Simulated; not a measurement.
# ZrO2: complex band structure, part 2 of 2

How good a tunnel barrier is ZrO2, and along which direction does it leak most?

PBE DFT, plane waves, PAW files (the session's first sound run).

So far, gap on path (eV): step 2 (band edges, PBE) 3.94; step 5 (LDA) 3.82.

## Step 6: Complex bands at another level

This step: LDA DFT, plane waves, PAW files; complex bands by layer matching along the plane's normal.

The complex bands at that level, over its own gap, at (0, 0) and (-0.1667, 0.4167).

File input.yaml:

```yaml
crystal:
  lattice:
    - [5.6783564797, 0.0, 0.0]
    - [2.8391782399, 5.3458867283, 0.0]
    - [2.8391782399, 0.0, 2.8391782399]
  atoms:
    - { symbol: Zr, position: [0.0, 0.0, 0.0] }
    - { symbol: Zr, position: [0.75, 0.5, 0.5] }
    - { symbol: O, position: [0.79839247, 0.40321506, 0.0] }
    - { symbol: O, position: [0.20160753, 0.59678494, 0.0] }
    - { symbol: O, position: [0.95160753, 0.09678494, 0.5] }
    - { symbol: O, position: [0.54839247, 0.90321506, 0.5] }
kpoints:
  mp_grid: { grid: [8, 8, 8] }
scf:
  occupations: { method: fixed }
hamiltonian:
  xc: lda
output:
  eigenvalues: true
  transmission:
    leads: [[0, 0]]
    kpoints: [[0.0, 0.0], [-0.1667, 0.4167]]
    e_range: [-1.0, 4.82]
    de: 0.15
```

On the command line:

```console
> dft run input.yaml --threads 2 --pin off --max-ram 4096MiB --backend cpu --events-out ev --progress --plain --runs-dir out
```

Numbers of over 12 decimals in the logs are rounded to 6 here.

Log:

```text
[...]
Crystal: 6 atoms, lattice volume = 86.186 Å³
Basis set: ecut = 420 eV, 1661 PW (Γ)
Bands: 30, of which v1, the nominal top of the filled ones, is band 24 counted from 1 (23 counted from 0)
Symmetry: 16 space group operations
[...]
k-points: 59 of 512
[...]
SCF iter   1: F=—  HF=-10386.782872 eV  |F-HF|=—  |Δ(HF+E_count)|=         —  Δρ=1.63e-2  dr2=2.08e-1  ethr=1.77e-3  ⟨swp⟩=4.0  Hψ=6602  notcnv=0  defer=154
[...]
SCF iter   6: F=-10386.733606 eV  HF=-10386.733606 eV  |F-HF|=2.12e-8  |Δ(HF+E_count)|=   5.23e-7  Δρ=8.48e-6  dr2=6.76e-8  ethr=2.08e-10  ⟨swp⟩=7.2  Hψ=7419  notcnv=0
SCF 1 converged in 6 iterations: F = -10386.733606 eV  dr2 = 6.76e-8
[...]
transmission: 8 of 16 steps passed
transmission: 16 of 16 steps passed
SCF converged after 6 iterations
Free energy (F): -10386.733606 eV
[...]
Internal energy: -10386.733606 eV  (E = F + TS)
E sigma→0 (E₀):  -10386.733606 eV
Fermi energy:    6.496189 eV
[...]
--- Band table (eV; the first three rows and the last of 59) ---
  k-point 0: bands = [... 20 lower, 6.1960, 6.1960, 6.2132, 6.2132, 10.3235, 11.4243, 11.9657, 12.8005, ... 2 higher]
  k-point 1: bands = [... 20 lower, 5.8331, 5.8944, 5.9506, 6.3324, 10.8942, 11.5157, 12.3795, 12.4651, ... 2 higher]
  k-point 2: bands = [... 20 lower, 5.4094, 5.7482, 6.1834, 6.4306, 11.4317, 11.7256, 12.0359, 12.1493, ... 2 higher]
  k-point 58: bands = [... 20 lower, 5.6404, 5.6542, 5.9201, 6.2231, 11.8473, 11.8497, 12.2341, 12.3082, ... 2 higher]
--- Transmission ---
  basis      : 265 plane waves across, 8 finite elements along
  points     : 2, as listed
[...]
crystal 0  : O4Zr2, at the sites [0, 0], period 2.8392 Å: whole cells are its period
[...]
channels       : 0.000000e0 a spin
[...]
slowest decay  : 0.3408 /Å at (0.0000, 0.0000)
```

Run time: 54 s. Hardware: 2 threads of Arm Neoverse V2, shared host; peak memory 0.76 GiB.

This step gave:

```yaml
level_to_which_the_leads_are_filled: 1.914 eV from the Fermi level
decay_constant_at_the_filling_level_zone_centre: 0.3408 Å⁻¹
decay_constant_at_the_filling_level_slowest_listed_point: 0.3408 Å⁻¹
```

K parallel (0, 0); values up to 1.5 1/Å, a degenerate pair printed once or twice; energies at which all values exceed this have no row. The Im kz of the slowest decaying states by energy, zero at the highest filled level on the SCF mesh:

```
energy (eV)  decay 1 (Å⁻¹)  decay 2 (Å⁻¹)  decay 3 (Å⁻¹)  decay 4 (Å⁻¹)
      -1.00         0.0295          0.146          0.258          0.307
      -0.55          0.351          0.358          0.402           1.03
      -0.25         0.0654         0.0938          0.102          0.113
       0.05          0.178          0.193          0.198          0.261
       0.20          0.226          0.270          0.310          0.335
       0.65          0.290          0.377          0.421          0.433
       1.10          0.325          0.433          0.479          0.510
       1.40          0.336          0.456          0.492          0.569
       1.85          0.341          0.476          0.497          0.597
       2.30          0.329          0.484          0.490          0.604
       2.60          0.312          0.481          0.482          0.605
       3.05          0.268          0.460          0.471          0.588
       3.50          0.186          0.428          0.448          0.552
       3.95          0.384          0.412          0.498          0.537
       4.25          0.345          0.376          0.450          0.466
       4.70          0.246          0.292          0.295          0.349
```

K parallel (-0.1667, 0.4167); values up to 1.5 1/Å, a degenerate pair printed once or twice; energies at which all values exceed this have no row. Table of Im kz of the slowest decaying states by energy, zero at the highest filled level on the SCF mesh:

```
energy (eV)  decay 1 (Å⁻¹)  decay 2 (Å⁻¹)  decay 3 (Å⁻¹)  decay 4 (Å⁻¹)
      -1.00         0.0847          0.137          0.316          0.371
      -0.70          0.290          0.368          1.000           1.17
      -0.55         0.0792          0.161          0.228          0.347
      -0.25          0.245          0.259          0.342          0.956
      -0.10         0.0864          0.256          0.311          0.355
       0.05          0.188          0.257          0.275          0.348
       0.20          0.307          0.327          0.377          0.390
       0.35          0.333          0.379          0.401          0.454
       0.65          0.372          0.438          0.461          0.480
       0.80          0.386          0.453          0.491          0.496
       1.10          0.408          0.476          0.510          0.563
       1.25          0.416          0.485          0.517          0.597
       1.55          0.428          0.498          0.528          0.670
       1.70          0.431          0.502          0.532          0.711
       2.00          0.435          0.506          0.537          0.767
       2.15          0.434          0.507          0.538          0.776
       2.45          0.429          0.504          0.538          0.783
       2.60          0.424          0.502          0.536          0.783
       2.90          0.410          0.493          0.529          0.780
       3.05          0.401          0.488          0.524          0.777
       3.35          0.375          0.473          0.511          0.757
       3.50          0.358          0.464          0.502          0.737
       3.80          0.313          0.441          0.480          0.690
       3.95          0.284          0.427          0.467          0.662
       4.25          0.195          0.391          0.432          0.593
       4.40          0.112          0.369          0.410          0.549
       4.70          0.305          0.349          0.428          0.726
```

At the listed wavevectors the last open channel is at -0.10 eV and the next at +3.95 eV on the grid. At +1.85 eV, the grid energy nearest the filling level (the middle of the gap on the SCF mesh), the slowest state at the listed wavevectors decays with κ = 0.341 Å⁻¹, its amplitude falling by e over 2.9 Å; the first such run, plane (110), gave 0.351 Å⁻¹.

## Step 7: A repeat with changed settings

This step: PBE DFT, plane waves, PAW files; complex bands by layer matching along the plane's normal; changed: kpoints.mp_grid.grid = [4, 4, 4].

This run repeats an earlier one, its twin (the complex run, plane (110)), with one setting changed (kpoints.mp_grid.grid; files written aside). It is meant to test whether the SCF mesh is converged. Where the input is shown as a difference, that is against the step before, not the twin.

Edit input.yaml of step 6 so:

```diff
@@ -13,3 +13,3 @@
 kpoints:
-  mp_grid: { grid: [8, 8, 8] }
+  mp_grid: { grid: [4, 4, 4] }
 scf:
@@ -17,3 +17,3 @@
 hamiltonian:
-  xc: lda
+  xc: pbe
 output:
@@ -23,3 +23,3 @@
     kpoints: [[0.0, 0.0], [-0.1667, 0.4167]]
-    e_range: [-1.0, 4.82]
+    e_range: [-1.0, 4.94]
     de: 0.15
```

Log:

```text
[...]
Crystal: 6 atoms, lattice volume = 86.186 Å³
Basis set: ecut = 420 eV, 1661 PW (Γ)
Bands: 30, of which v1, the nominal top of the filled ones, is band 24 counted from 1 (23 counted from 0)
Symmetry: 16 space group operations
[...]
k-points: 13 of 64
[...]
SCF iter   1: F=—  HF=-10648.005519 eV  |F-HF|=—  |Δ(HF+E_count)|=         —  Δρ=2.57e-3  dr2=2.15e-3  ethr=1.77e-3  ⟨swp⟩=3.9  Hψ=1458  notcnv=0  defer=33
[...]
SCF iter   6: F=-10648.008023 eV  HF=-10648.008023 eV  |F-HF|=3.49e-8  |Δ(HF+E_count)|=   4.83e-7  Δρ=5.21e-6  dr2=2.50e-8  ethr=2.08e-10  ⟨swp⟩=8.5  Hψ=1287  notcnv=0
SCF 1 converged in 6 iterations: F = -10648.008023 eV  dr2 = 2.50e-8
[...]
transmission: 8 of 16 steps passed
transmission: 16 of 16 steps passed
SCF converged after 6 iterations
Free energy (F): -10648.008023 eV
[...]
Internal energy: -10648.008023 eV  (E = F + TS)
E sigma→0 (E₀):  -10648.008023 eV
Fermi energy:    6.878763 eV
[...]
--- Band table (eV; the first three rows and the last of 13) ---
  k-point 0: bands = [... 20 lower, 6.5847, 6.5847, 6.6009, 6.6009, 10.8176, 11.8824, 12.6317, 13.2539, ... 2 higher]
  k-point 1: bands = [... 20 lower, 5.8014, 6.1443, 6.5723, 6.8146, 11.9101, 12.1674, 12.4939, 12.6068, ... 2 higher]
  k-point 2: bands = [... 20 lower, 5.5585, 5.5585, 6.8278, 6.8278, 12.1995, 12.1995, 12.4197, 12.4197, ... 2 higher]
  k-point 12: bands = [... 20 lower, 6.0371, 6.0595, 6.3201, 6.6111, 12.3175, 12.3181, 12.6682, 12.7618, ... 2 higher]
--- Transmission ---
  basis      : 265 plane waves across, 8 finite elements along
  points     : 2, as listed
[...]
crystal 0  : O4Zr2, at the sites [0, 0], period 2.8392 Å: whole cells are its period
[...]
channels       : 0.000000e0 a spin
[...]
slowest decay  : 0.3505 /Å at (0.0000, 0.0000)
```

The job ended after 53 s (2 threads; peak memory 0.75 GiB).

This number moved little. The least decay constant is 0.350 Å⁻¹ against 0.351 Å⁻¹ in the twin: no change within 1 %.

Side by side:

```
                                                       quantity   this run  sound run  difference
                                               free energy (eV)  -10648.01  -10648.01     0.00453
                                              Fermi energy (eV)     6.8788     6.8777     0.00103
                                         gap on the k-mesh (eV)     3.9389     3.9407    -0.00183
  level to which the leads are filled (eV from the Fermi level)     1.9694     1.9703     -9.1e-4
         decay constant at the filling level, zone centre (Å⁻¹)    0.35055    0.35071     -1.6e-4
decay constant at the filling level, slowest listed point (Å⁻¹)     0.3505     0.3507     -2.0e-4
```

## Step 8: Summary of results

```yaml
band_gap: 3.94 eV
least_decay_constant_at_mid_gap_normal_to_110: 0.351 Å⁻¹
least_decay_constant_on_a_mesh_normal_to_110: 0.351 Å⁻¹
least_decay_constant_lda: 0.341 Å⁻¹
```

With PBE, the slowest decay at the wavevectors tried is κ = 0.351 Å⁻¹, normal to (110). Through such a film the transmission near mid-gap falls as exp(−2κd), a factor of ten every 3.3 Å. A free electron under a barrier of half the gap would need a mass of 0.24 mₑ to decay at this rate. With LDA the gap goes from 3.94 to 3.82 eV and the decay constant, over the first 2 listed wavevectors, from 0.351 to 0.341 Å⁻¹. A semilocal functional narrows gaps, so real decay constants are likely larger.

[Logs are printed without paths, hosts, clocks, repeated set-up lines and the standing remarks that a program may print on its own settings, such as how far it seeks lower states.]

[Hosts, paths, dates, database ids (printed as entryN), source tags and the programs' standing remarks are cut or masked in the printed files.]
